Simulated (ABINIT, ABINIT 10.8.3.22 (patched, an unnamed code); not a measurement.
# K2S (Fm-3m): one start, several treatments of the self-energy

How much does the gap of K2S (Fm-3m) depend on the approximation to the self-energy?

Method: PBE and many-body steps on it, plane waves, in ABINIT 10.8.3.22 (patched build).

## Step 1: Set-up

The structure is cubic, space group Fm-3m (No. 225). The conventional cell has a = 7.391 Å, b = 7.391 Å, c = 7.391 Å, α = 90.00°, β = 90.00°, γ = 90.00°. Nearest to K lie 4 S at 3.20 Å. Nearest to S lie 8 K at 3.20 Å. Farther neighbours and most contacts between anions are not listed.

The cell and positions come from the Crystallography Open Database and are kept as given unless a step says otherwise.

## Step 2: Empty states on the mesh, 2×2×2 mesh, 192 bands

This step: ABINIT 10.8.3.22 (patched build); DFT, PBE, plane waves, norm-conserving pseudopotentials.

The sums over transitions need many empty states on a uniform mesh; this step solves for them.

Contents of run.abi:

```
acell 3*1.0 Angstrom
rprim 
  -0.000000000000 3.695500000000 3.695500000000
  3.695500000000 -0.000000000000 3.695500000000
  3.695500000000 3.695500000000 -0.000000000000
ntypat 2
znucl 19 16
natom 3
typat 1 1 2
xred 
  0.250000000000 0.250000000000 0.250000000000
  0.750000000000 0.750000000000 0.750000000000
  0.000000000000 0.000000000000 0.000000000000
pp_dirpath "pseudos"
pseudos "K.upf, S.upf"
ecut 33
ngkpt 2 2 2
nshiftk 1
shiftk 0 0 0
kptopt 1
chksymbreak 0
iscf -2
irdden 1
istwfk *1
nband 192
nbdbuf 16
tolwfr 1e-09
nstep 60
prtvol 0
indata_prefix "in"
outdata_prefix "out"
tmpdata_prefix "tmp"
```

Command:

```
abinit run.abi > log
```

Numbers of over 12 decimals in the logs are rounded to 6 here.

Log:

```text
.Version 10.8.3.22 of ABINIT. v10.8.2 released Aug 2026.

 Symmetries : space group Fm -3 m (#225); Bravais cF (face-center cubic)
[... echo of the input left out ...]
== DATASET  1 ==================================================================
-   mpi_nproc: 1, omp_nthreads: -1 (-1 if OMP is not activated)

--- !DatasetInfo
iteration_state: {dtset: 1, }
dimensions: {natom: 3, nkpt: 3, mband: 192, nsppol: 1, nspinor: 1, nspden: 1, mpw: 6218, }
cutoff_energies: {ecut:  33.0, pawecutdg:  -1.0, }
[...]
2.81876    2.84835    2.84835    2.84835    2.87367    2.87367    2.87367    2.88379
   2.88379    2.93826    2.93826    2.93941    2.93941    2.93941    3.04714    3.05226
 prteigrs : prtvol=0 or 1, do not print more k-points.

== END DATASET(S) ==============================================================
================================================================================

 -outvars: echo values of variables after computation  --------
            nband         192
             nkpt           3
          spgroup         225
 [... the other variables as echoed above ...]

 Calculation completed.
```

Wall time 1.8 min (1 MPI rank of Arm Neoverse V2, shared host); peak memory 0.14 GiB.

This step gave:

```yaml
gap: 2.395 eV
k_of_the_valence_top: 0.5, 0.5, 0
k_of_the_conduction_bottom: 0, 0, 0
least_direct_gap: 2.597 eV
k_points_computed: 3
lowest_point_of_the_top_converged_band_above_the_valence_top: 73.9178 eV
```

On this mesh the gap is 2.395 eV.

The density comes from a self-consistent run that is not shown.

## Step 3: Screening, 2×2×2 mesh, 78 bands, screening to 114.3 eV

The RPA dielectric matrix is built and inverted for each q.

This step: RPA screening on PBE, plane waves, norm-conserving pseudopotentials.

Changes to run.abi since step 2:

```diff
@@ -21,10 +21,11 @@
 chksymbreak 0
-iscf -2
-irdden 1
 istwfk *1
-nband 192
-nbdbuf 16
-tolwfr 1e-09
-nstep 60
-prtvol 0
+occopt 1
+irdwfk 1
+optdriver 3
+nband 78
+ecuteps 4.2
+inclvkb 2
+awtr 1
+symchi 1
 indata_prefix "in"
```

Command:

```
abinit run.abi > log
```

Log:

```text
.Version 10.8.3.22 of ABINIT. v10.8.2 released Aug 2026.

 Symmetries : space group Fm -3 m (#225); Bravais cF (face-center cubic)
[... echo of the input left out ...]
== DATASET  1 ==================================================================
-   mpi_nproc: 1, omp_nthreads: -1 (-1 if OMP is not activated)

--- !DatasetInfo
iteration_state: {dtset: 1, }
dimensions: {natom: 3, nkpt: 3, mband: 78, nsppol: 1, nspinor: 1, nspden: 1, mpw: 6218, }
cutoff_energies: {ecut:  33.0, pawecutdg:  -1.0, }
electrons: {nelect:   2.40000000E+01, charge:   0.00000000E+00, occopt:   1.00000000E+00, tsmear:   1.00000000E-02, }

 SCREENING: Calculation of the susceptibility and dielectric matrices

 Based on a program developped by R.W. Godby, V. Olevano, G. Onida, and L. Reining.
 Incorporated in ABINIT by V. Olevano, G.-M. Rignanese, and M. Torrent.
.Using double precision arithmetic ; gwpc =  8

[... cell and pseudopotentials left out ...]
--------------------------------------------------------------------------------

 ==== K-mesh for the wavefunctions ====
 Number of points in the irreducible wedge :     3
[... list of points left out ...]
 Together with 48 symmetry operations and time-reversal symmetry
 yields     8 points in the full Brillouin Zone.

 ==== Q-mesh for the screening function ====
 Number of points in the irreducible wedge :     3
[... list of points left out ...]
 Together with 48 symmetry operations and time-reversal symmetry
 yields     8 points in the full Brillouin Zone.

 setmesh: FFT mesh size selected  =    36x   36x   36
          total number of points  =        46656

 vcoul_init : cutoff-mode = AUXILIARY_FUNCTION
 q-points for optical limit:   1
     1)      0.000010    0.000020    0.000030

- screening: taking advantage of time-reversal symmetry
- Maximum band index for partially occupied states nbvw = 12
- Remaining bands to be divided among processors   nbcw = 66
- Number of bands treated by each node ~66

 Number of electrons calculated from density =   24.0000; Expected =   24.0000
 average of density, n =  0.035234
 r_s =    1.8923
 omega_plasma =   18.1067 [eV]

 calculating chi0 at frequencies [eV] :
  1    0.000000E+00    0.000000E+00
  2    0.000000E+00    1.810665E+01

--------------------------------------------------------------------------------
  q-point number  1        q = ( 0.000000, 0.000000, 0.000000) [r.l.u.]
--------------------------------------------------------------------------------
[... chi0 elements left out ...]
 For q-point:  0.000010 0.000020 0.000030
  dielectric constant =   3.4050
  dielectric constant without local fields =   4.1721

  Average fulfillment of the sum rule on Im[epsilon] for q-point    1 :     57.35  [%]
[... wings left out ...]
  q-point number  2        q = ( 0.500000, 0.000000, 0.000000) [r.l.u.]
--------------------------------------------------------------------------------
[... chi0 elements left out ...]
  Average fulfillment of the sum rule on Im[epsilon] for q-point    2 :     64.40  [%]

 [... 1 further q-points ...]
```

The job ended after 12 s (1 MPI rank; peak memory 0.29 GiB).

Numbers from this step:

```
ε∞ with local fields, on this mesh, along the program's q direction : 3.405
the same without local fields                                       : 4.172
plasma frequency                                                    : 18.11 eV
plane waves in the screening matrix                                 : 283
```

Local fields lower ε∞ by 18 %. On a Γ-centred mesh this coarse the value itself is usually too large, while a short band sum pulls it down.

## Step 4: G0W0, Godby-Needs plasmon pole

The self-energy is evaluated for the states that the input lists, and the levels follow from it, in one-shot runs by the linearised quasiparticle equation.

This step: G0W0 on PBE, plane waves, norm-conserving pseudopotentials.

Changes to run.abi since step 3:

```diff
@@ -24,8 +24,17 @@
 irdwfk 1
-optdriver 3
+optdriver 4
 nband 78
+gwcalctyp 0
+ecutsigx 33
+symsigma 1
+nkptgw 2
+kptgw 
+  0.5000000000 0.5000000000 0.0000000000
+  0.0000000000 0.0000000000 0.0000000000
+bdgw 
+  11 14
+  10 15
 ecuteps 4.2
-inclvkb 2
-awtr 1
-symchi 1
+irdscr 1
+ppmodel 1
 indata_prefix "in"
```

Command:

```
abinit run.abi > log
```

Log:

```text
.Version 10.8.3.22 of ABINIT. v10.8.2 released Aug 2026.

 Symmetries : space group Fm -3 m (#225); Bravais cF (face-center cubic)
[... echo of the input left out ...]
== DATASET  1 ==================================================================
-   mpi_nproc: 1, omp_nthreads: -1 (-1 if OMP is not activated)

--- !DatasetInfo
iteration_state: {dtset: 1, }
dimensions: {natom: 3, nkpt: 3, mband: 78, nsppol: 1, nspinor: 1, nspden: 1, mpw: 6218, }
cutoff_energies: {ecut:  33.0, pawecutdg:  -1.0, }
electrons: {nelect:   2.40000000E+01, charge:   0.00000000E+00, occopt:   1.00000000E+00, tsmear:   1.00000000E-02, }

 SIGMA: Calculation of the GW corrections

 Based on a program developped by R.W. Godby, V. Olevano, G. Onida, and L. Reining.
 Incorporated in ABINIT by V. Olevano, G.-M. Rignanese, and M. Torrent.
.Using double precision arithmetic ; gwpc =  8

[... cell and pseudopotentials left out ...]
--------------------------------------------------------------------------------

 ==== K-mesh for the wavefunctions ====
 Number of points in the irreducible wedge :     3
[... list of points left out ...]
 Together with 48 symmetry operations and time-reversal symmetry
 yields     8 points in the full Brillouin Zone.

 ==== Q-mesh for screening function ====
 Number of points in the irreducible wedge :     3
[... list of points left out ...]
 Together with 48 symmetry operations and time-reversal symmetry
 yields     8 points in the full Brillouin Zone.

 vcoul_init : cutoff-mode = AUXILIARY_FUNCTION
 q-points for optical limit:   1
     1)      0.000010    0.000020    0.000030
 setmesh: FFT mesh size selected  =    54x   54x   54
          total number of points  =       157464

 Number of electrons calculated from density =   24.0000; Expected =   24.0000
 average of density, n =  0.035234
 r_s =    1.8923
 omega_plasma =   18.1067 [eV]

 === KS Band Gaps ===
  >>>> For spin  1
   Minimum direct gap =   2.5968 [eV], located at k-point      :   0.0000  0.0000  0.0000
   Fundamental gap    =   2.3953 [eV], Top of valence bands at :   0.5000  0.5000  0.0000
                                       Bottom of conduction at :   0.0000  0.0000  0.0000
 SIGMA fundamental parameters:
 PLASMON POLE MODEL  1
 number of plane-waves for SigmaX                 6183
 number of plane-waves for SigmaC and W            283
 number of plane-waves for wavefunctions          6183
 number of bands                                    78
 number of independent spin polarizations            1
 number of spinorial components                      1
 number of k-points in IBZ                           3
 number of q-points in IBZ                           3
 number of symmetry operations                      48
 number of k-points in BZ                            8
 number of q-points in BZ                            8
 number of frequencies for dSigma/dE                 9
 frequency step for dSigma/dE [eV]                0.25
 number of omega for Sigma on real axis              0
 max omega for Sigma on real axis  [eV]           0.00
 zcut for avoiding poles [eV]                     0.10

 EPSILON^-1 parameters (SCR file):
 dimension of the eps^-1 matrix on file            283
 dimension of the eps^-1 matrix used               283
 number of plane-waves for wavefunctions          6183
 number of bands                                    78
 number of q-points in IBZ                           3
 number of frequencies                               2
 number of real frequencies                          1
 number of imag frequencies                          1

 matrix elements of self-energy operator (all in [eV])

 Perturbative Calculation

--- !SelfEnergy_ee
iteration_state: {dtset: 1, }
kpoint     : [   0.500,    0.500,    0.000, ]
spin       : 1
KS_gap     :    3.516
QP_gap     :    4.869
Delta_QP_KS:    1.353
data: !SigmaeeData |
     Band     E0 <VxcDFT>   SigX SigC(E0)      Z dSigC/dE  Sig(E)    E-E0       E
       11   1.680 -12.042 -15.038   1.995   0.786  -0.271 -12.829  -0.787   0.893
       12   1.680 -12.042 -15.038   1.995   0.786  -0.271 -12.829  -0.787   0.893
       13   5.196  -5.893  -2.507  -2.716   0.846  -0.182  -5.327   0.567   5.763
       14   6.983  -8.456  -3.827  -2.925   0.837  -0.195  -7.030   1.426   8.408

--- !SelfEnergy_ee
iteration_state: {dtset: 1, }
kpoint     : [   0.000,    0.000,    0.000, ]
spin       : 1
KS_gap     :    2.597
QP_gap     :    3.940
Delta_QP_KS:    1.343
data: !SigmaeeData |
     Band     E0 <VxcDFT>   SigX SigC(E0)      Z dSigC/dE  Sig(E)    E-E0       E
       10   1.479 -11.640 -14.598   1.975   0.787  -0.270 -12.414  -0.774   0.705
       11   1.479 -11.640 -14.598   1.975   0.787  -0.270 -12.414  -0.774   0.705
       12   1.479 -11.640 -14.598   1.975   0.787  -0.270 -12.414  -0.774   0.705
       13   4.075  -6.259  -2.801  -2.782   0.842  -0.187  -5.690   0.569   4.645
       14   7.147  -8.988  -4.067  -2.881   0.836  -0.196  -7.282   1.705   8.853
       15   7.147  -8.988  -4.067  -2.881   0.836  -0.196  -7.282   1.705   8.853

== END DATASET(S) ==============================================================
================================================================================

 -outvars: echo values of variables after computation  --------
           etotal      0.0000000000E+00
            nband          78
             nkpt           3
          spgroup         225
 [... the other variables as echoed above ...]

 Calculation completed.
```

The job ended after 11 s (1 MPI rank; peak memory 0.31 GiB).

Numbers from this step:

```
G0W0 gap on the points computed              : 3.752 eV
starting gap on the mesh                     : 2.395 eV
k of the valence top                         : 0.5, 0.5, 0
k of the conduction bottom                   : 0, 0, 0
Z at the valence top                         : 0.786
Z at the conduction bottom                   : 0.842
least direct G0W0 gap on the computed points : 3.940 eV
```

The gap on the mesh goes from 2.40 eV to 3.75 eV, a correction of +1.36 eV.

## Step 5: G0W0, von der Linden-Horsch plasmon pole

Changes to run.abi since step 4:

```diff
@@ -38,3 +38,3 @@
 irdscr 1
-ppmodel 1
+ppmodel 3
 indata_prefix "in"
```

Command:

```
abinit run.abi > log
```

Log:

```text
.Version 10.8.3.22 of ABINIT. v10.8.2 released Aug 2026.

 Symmetries : space group Fm -3 m (#225); Bravais cF (face-center cubic)
[... echo of the input left out ...]
== DATASET  1 ==================================================================
-   mpi_nproc: 1, omp_nthreads: -1 (-1 if OMP is not activated)

--- !DatasetInfo
iteration_state: {dtset: 1, }
dimensions: {natom: 3, nkpt: 3, mband: 78, nsppol: 1, nspinor: 1, nspden: 1, mpw: 6218, }
cutoff_energies: {ecut:  33.0, pawecutdg:  -1.0, }
electrons: {nelect:   2.40000000E+01, charge:   0.00000000E+00, occopt:   1.00000000E+00, tsmear:   1.00000000E-02, }

 SIGMA: Calculation of the GW corrections

 Based on a program developped by R.W. Godby, V. Olevano, G. Onida, and L. Reining.
 Incorporated in ABINIT by V. Olevano, G.-M. Rignanese, and M. Torrent.
.Using double precision arithmetic ; gwpc =  8

[... cell and pseudopotentials left out ...]
--------------------------------------------------------------------------------

 ==== K-mesh for the wavefunctions ====
 Number of points in the irreducible wedge :     3
[... list of points left out ...]
 Together with 48 symmetry operations and time-reversal symmetry
 yields     8 points in the full Brillouin Zone.

 ==== Q-mesh for screening function ====
 Number of points in the irreducible wedge :     3
[... list of points left out ...]
 Together with 48 symmetry operations and time-reversal symmetry
 yields     8 points in the full Brillouin Zone.

 vcoul_init : cutoff-mode = AUXILIARY_FUNCTION
 q-points for optical limit:   1
     1)      0.000010    0.000020    0.000030
 setmesh: FFT mesh size selected  =    54x   54x   54
          total number of points  =       157464

 Number of electrons calculated from density =   24.0000; Expected =   24.0000
[...]
number of omega for Sigma on real axis              0
 max omega for Sigma on real axis  [eV]           0.00
 zcut for avoiding poles [eV]                     0.10

 EPSILON^-1 parameters (SCR file):
 dimension of the eps^-1 matrix on file            283
 dimension of the eps^-1 matrix used               283
 number of plane-waves for wavefunctions          6183
 number of bands                                    78
 number of q-points in IBZ                           3
 number of frequencies                               2
 number of real frequencies                          1
 number of imag frequencies                          1

 matrix elements of self-energy operator (all in [eV])

 Perturbative Calculation

--- !SelfEnergy_ee
iteration_state: {dtset: 1, }
kpoint     : [   0.500,    0.500,    0.000, ]
spin       : 1
KS_gap     :    3.516
QP_gap     :    5.031
Delta_QP_KS:    1.514
data: !SigmaeeData |
     Band     E0 <VxcDFT>   SigX SigC(E0)      Z dSigC/dE  Sig(E)    E-E0       E
       11   1.680 -12.042 -15.038   1.715   0.848  -0.179 -13.128  -1.085   0.595
       12   1.680 -12.042 -15.038   1.715   0.848  -0.179 -13.128  -1.085   0.595
       13   5.196  -5.893  -2.507  -2.910   0.902  -0.109  -5.464   0.429   5.625
[...]
--- !SelfEnergy_ee
iteration_state: {dtset: 1, }
kpoint     : [   0.000,    0.000,    0.000, ]
spin       : 1
KS_gap     :    2.597
QP_gap     :    4.067
Delta_QP_KS:    1.470
data: !SigmaeeData |
     Band     E0 <VxcDFT>   SigX SigC(E0)      Z dSigC/dE  Sig(E)    E-E0       E
[...]
14   7.147  -8.988  -4.067  -3.103   0.893  -0.119  -7.364   1.624   8.771
       15   7.147  -8.988  -4.067  -3.103   0.893  -0.119  -7.364   1.624   8.771

== END DATASET(S) ==============================================================
================================================================================

 -outvars: echo values of variables after computation  --------
           etotal      0.0000000000E+00
            nband          78
             nkpt           3
          spgroup         225
 [... the other variables as echoed above ...]

 Calculation completed.
```

Elapsed: 6 s, on 1 MPI rank; peak memory 0.31 GiB.

Numbers from this step:

| Quantity | Value |
| --- | --- |
| G0W0 gap on the points computed | 3.862 eV |
| starting gap on the mesh | 2.395 eV |
| k of the valence top | 0.5, 0.5, 0 |
| k of the conduction bottom | 0, 0, 0 |
| Z at the valence top | 0.848 |
| Z at the conduction bottom | 0.897 |
| least direct G0W0 gap on the computed points | 4.067 eV |

Against G0W0 in ABINIT (2×2×2 mesh, 78 bands, screening to 114.3 eV, Godby-Needs plasmon pole), the gap moves by +0.110 eV.

## Step 6: G0W0, Hybertsen-Louie plasmon pole

Changes to run.abi since step 5:

```diff
@@ -38,3 +38,3 @@
 irdscr 1
-ppmodel 3
+ppmodel 2
 indata_prefix "in"
```

Command:

```
abinit run.abi > log
```

Log:

```text
.Version 10.8.3.22 of ABINIT. v10.8.2 released Aug 2026.

 Symmetries : space group Fm -3 m (#225); Bravais cF (face-center cubic)
[... echo of the input left out ...]
== DATASET  1 ==================================================================
-   mpi_nproc: 1, omp_nthreads: -1 (-1 if OMP is not activated)

--- !DatasetInfo
iteration_state: {dtset: 1, }
dimensions: {natom: 3, nkpt: 3, mband: 78, nsppol: 1, nspinor: 1, nspden: 1, mpw: 6218, }
cutoff_energies: {ecut:  33.0, pawecutdg:  -1.0, }
[...]
Band     E0 <VxcDFT>   SigX SigC(E0)      Z dSigC/dE  Sig(E)    E-E0       E
[...]
14   7.147  -8.988  -4.067  -3.038   0.878  -0.139  -7.335   1.652   8.799
       15   7.147  -8.988  -4.067  -3.038   0.878  -0.139  -7.335   1.652   8.799

== END DATASET(S) ==============================================================
================================================================================

 -outvars: echo values of variables after computation  --------
           etotal      0.0000000000E+00
            nband          78
             nkpt           3
          spgroup         225
 [... the other variables as echoed above ...]

 Calculation completed.
```

The job ended after 11 s (1 MPI rank; peak memory 0.31 GiB).

Numbers from this step:

```yaml
g0w0_gap_on_the_points_computed: 3.870 eV
starting_gap_on_the_mesh: 2.395 eV
k_of_the_valence_top: 0.5, 0.5, 0
k_of_the_conduction_bottom: 0, 0, 0
least_direct_g0w0_gap_on_the_computed_points: 4.073 eV
```

Against G0W0 in ABINIT (2×2×2 mesh, 78 bands, screening to 114.3 eV, Godby-Needs plasmon pole), the gap moves by +0.118 eV.

(Continued in part 2 of 2.)

[Paths, hosts, dates, memory and timing lines, banners, echoed tables and standing remarks are left out of the program output.]

[Logs are printed without paths, hosts, clocks, repeated set-up lines and the standing remarks that a program may print on its own settings, such as how far it seeks lower states.]

[Runs of the session that timed out or met a known fault of the program may be left out.]

[Hosts, paths, dates, database ids (printed as entryN), source tags and the programs' standing remarks are cut or masked in the printed files.]

[G0W0 gaps are taken among the corrected bands and points alone; a level outside them can change the order at an edge.]

[Where the unnamed code stands beside ABINIT at settings called matched, ABINIT's density can come from a denser mesh and the files from another edition; pairs whose starting gaps differed by over 0.03 eV were left out, so agreement reads better than it is.]
